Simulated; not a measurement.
# Sodium iodide under uniform compression: the electronic dielectric constant from three density rules

Sodium iodide, the host crystal of a common scintillator, is transparent to visible light, and there its refractive index $n$ is close to the square root of the electronic dielectric constant $\varepsilon$. Anyone who wants the shift of that index under pressure is tempted to take it from the density alone. Three old rules do this, and they disagree. The first attempt below contains an error, which is found and corrected further on.

## From dipoles to three rules

Let each formula unit, of volume $V$, carry a polarisability $\alpha$. In Gaussian units the polarisation is

$$P=\frac{\alpha}{V}E_{loc},\qquad E_{loc}=E+bP .$$

This treats the electrons as point dipoles attached to the ions. Solving for $P$ and using $\varepsilon-1=4\pi P/E$ gives

$$\varepsilon-1=\frac{4\pi\alpha/V}{1-b\,\alpha/V}.$$

For dipoles on cubic sites, as both ions are in rock salt, the Lorentz field has $b=4\pi/3$, and

$$\frac{\varepsilon-1}{\varepsilon+2}=\frac{4\pi\alpha}{3V}.$$

With no local field, $b=0$ and $\varepsilon-1=4\pi\alpha/V$. The further approximation is that $\alpha$ stays fixed when the volume changes. Then $V(\varepsilon-1)/(\varepsilon+2)$ is constant (Lorentz-Lorenz), or $V(\varepsilon-1)$ is constant (Drude). The Gladstone-Dale rule, that $V(n-1)$ is constant, is empirical and lies between them. All three agree to first order in $\varepsilon-1$, but here $\varepsilon-1$ is not small.

## Data

| quantity | symbol | value | unit | origin |
| --- | --- | --- | --- | --- |
| volume per formula unit, reference cell | $V_1$ | 67.8 | Å³ | from the cell |
| electronic dielectric constant there, mean of the principal values (independent particles, no local fields) | $\varepsilon_1$ | 3.774 | – | computed [1] |
| volume per formula unit, scaled cell | $V_2$ | 63.73 | Å³ | from the cell |
| computed constant at the second volume, used only to infer the change of polarisability | $\varepsilon_2$ | 3.890 | – | computed [1] |
| least direct gap at the first volume | $E_{g,1}$ | 3.64 | eV | computed [1] |
| least direct gap at the second volume | $E_{g,2}$ | 3.82 | eV | computed [1] |

[1] Computed: unnamed code, DFT, PBE, plane-wave PAW, default files, scalar-relativistic, independent-particle optical response without local fields.

The starting structure came from the Crystallography Open Database. The second cell is the first one scaled uniformly. The ions keep their fractional positions, which symmetry fixes in this structure anyway. The value $\varepsilon_2$ takes no part in the predictions.

## First attempt

The ratio of densities is

$$\frac{\rho_2}{\rho_1}=\frac{V_1}{V_2}=\frac{67.80}{63.73}=1.064 .$$

The Clausius-Mossotti factor at the first volume is

$$x_1=\frac{\varepsilon_1-1}{\varepsilon_1+2}=\frac{3.774-1}{3.774+2}=0.4804 .$$

Carried to the second volume in the ratio of the volumes, it becomes

$$x_2=\frac{0.4804}{1.064}=0.4515 .$$

Solving $x=(\varepsilon-1)/(\varepsilon+2)$ for $\varepsilon$ gives

$$\varepsilon_{LL}=\frac{1+2x_2}{1-x_2}=\frac{1+2\times0.4515}{1-0.4515}=3.469 .$$

## The check and the repair

This lies below the starting value of 3.774. The compressed crystal holds more dipoles per volume, each as polarisable as before, so its dielectric constant must rise. The sign of the change is wrong.

The fault is in $x_2$. The constant quantity is the product $Vx$, so $x$ varies as $1/V$, that is, with the density. The factor must be multiplied by 1.064:

$$x_2=0.4804\times1.064=0.5111,$$

$$\varepsilon_{LL}=\frac{1+2\times0.5111}{1-0.5111}=4.136 .$$

The other two rules give

$$\varepsilon_D=1+(3.774-1)\times1.064=3.952,$$

$$\varepsilon_{GD}=\left[1+(\sqrt{3.774}-1)\times1.064\right]^2=(1+0.9427\times1.064)^2=4.012 .$$

## The polarisability implied by the two computed points

The Lorentz-Lorenz relation can also be read backwards, with the computed $\varepsilon$ at each volume:

$$\alpha_1=\frac{3V_1x_1}{4\pi}=\frac{3\times67.80\times0.4804}{4\pi}=7.776\ \text{Å}^3,$$

$$\alpha_2=\frac{3V_2}{4\pi}\,\frac{\varepsilon_2-1}{\varepsilon_2+2}=\frac{3\times63.73}{4\pi}\times\frac{3.890-1}{3.890+2}=7.465\ \text{Å}^3 .$$

If $\alpha$ varies as $V^{\Lambda}$, then

$$\Lambda=\frac{\ln(\alpha_2/\alpha_1)}{\ln(V_2/V_1)}=\frac{\ln(7.465/7.776)}{\ln(63.73/67.80)}=\frac{-0.04082}{-0.06191}=0.66 .$$

A fixed dipole has $\Lambda=0$. With $\Lambda=1$ the ratio $\alpha/V$, and hence $\varepsilon$, would not change at all.

| step | symbol | value | unit |
| --- | --- | --- | --- |
| ratio of densities | $\rho_2/\rho_1$ | 1.064 | – |
| Clausius-Mossotti factor at the first volume | $x_1$ | 0.4804 | – |
| scaled factor | $x_2$ | 0.5111 | – |
| Lorentz-Lorenz prediction | $\varepsilon_{LL}$ | 4.136 | – |
| Drude-form prediction | $\varepsilon_D$ | 3.952 | – |
| Gladstone-Dale prediction | $\varepsilon_{GD}$ | 4.012 | – |
| polarisability at the first volume | $\alpha_1$ | 7.776 | Å³ |
| polarisability implied at the second volume | $\alpha_2$ | 7.465 | Å³ |
| exponent of the polarisability | $\Lambda$ | 0.66 | – |

## Against the full calculation

| quantity | estimate | reference | unit | estimate less reference |
| --- | --- | --- | --- | --- |
| Lorentz-Lorenz, against the calculation at the second volume | 4.136 | 3.890 (a) | – | +0.25 (+6.3 %) |
| Drude form, against the calculation at the second volume | 3.952 | 3.890 (a) | – | +0.062 (+1.6 %) |
| Gladstone-Dale, against the calculation at the second volume | 4.012 | 3.890 (a) | – | +0.12 (+3.1 %) |

(a) Full calculation, as in [1].

The reference is a density-functional calculation (PBE) of the independent-particle response, not a measurement. Since $\varepsilon_1$ comes from the same calculation, only the change with volume is tested. The computed constant rises by 0.116. The Drude form predicts a rise of 0.178, Gladstone-Dale 0.238 and Lorentz-Lorenz 0.362, about three times the computed rise. The errors of a few per cent in $\varepsilon$ itself hide this: assuming no change at all would have done better than Lorentz-Lorenz and about as well as Gladstone-Dale.

The Lorentz-Lorenz excess has two parts. The larger, 0.184, is its distance from the Drude form and comes from the feedback term $bP$. The reference leaves out local fields, so it has no counterpart to this term, and the comparison cannot decide whether the Lorentz field is right for the real crystal. The remaining 0.062 is the error of holding $\alpha$ fixed in the Drude form.

The implied change of polarisability therefore depends on the relation used to extract it. Through Lorentz-Lorenz, $\alpha$ falls by 4 % for a 6 % reduction in volume. Through the Drude form, which matches the reference more closely, it falls by only about 2 %, and $\Lambda$ is roughly one third. In both readings $\alpha$ is an effective quantity that shrinks under compression and cancels part of the density effect.

The physical cause, argued rather than shown, is that compression confines the electrons of the iodide ions and widens the average gap $E_P$. For electrons bound as oscillators of energy $E_P$, the displacement in a field varies as $1/E_P^2$ and their number per volume as $1/V$, so $\varepsilon-1\propto1/(VE_P^2)$. The computed $\varepsilon-1$ rises by about 4 % and the density by about 6 %, so $E_P$ need grow by only about 1 %. The least direct gap grows by about 5 %. Put in place of $E_P$, it would make $\varepsilon$ fall, so the band edge is a poor guide to the average gap here.

PBE makes the gap too small and the response per transition too large, so $\varepsilon_1$ is probably too high. If the missing part of the gap is nearly the same at both volumes, the relative widening is overstated, and so is the fall of $\alpha$.

## Range of validity

- **Frequency.** The rules concern light well below the electronic absorption edge and well above the lattice vibrations. Near the edge dispersion takes over; at low frequency the displacement of the ions adds a large contribution.
- **Temperature.** They cover only the part of a temperature shift that comes from thermal expansion. Lattice vibrations also change the gap, and with it $\alpha$, at fixed volume.
- **Compression.** A constant $\Lambda$ is a description for volume changes of several per cent. At high pressure the rock-salt structure gives way to another. Under uniaxial stress the cubic symmetry is lost and photoelastic constants are needed.
- **Coupling.** Point dipoles require weakly overlapping ions. The Lorentz-Lorenz $\varepsilon$ diverges as $x$ approaches 1, at roughly half the present volume; long before that, overlap calls for a band description.
- **Doping and size.** Dilute activators matter mainly near their own absorption lines. In crystals a few nanometres across, surface ions and particle shape alter the response.

Wall times in the study that this comes from, which may hold more runs than are used here (SCF and optical response, PBE, NaI, 2 atoms, k-mesh 6×6×6, cutoff 420 eV, dense mesh 8×8×8): 2 runs, 5.9 to 6.1 s each, on 4 threads of Arm Neoverse V2, shared host.
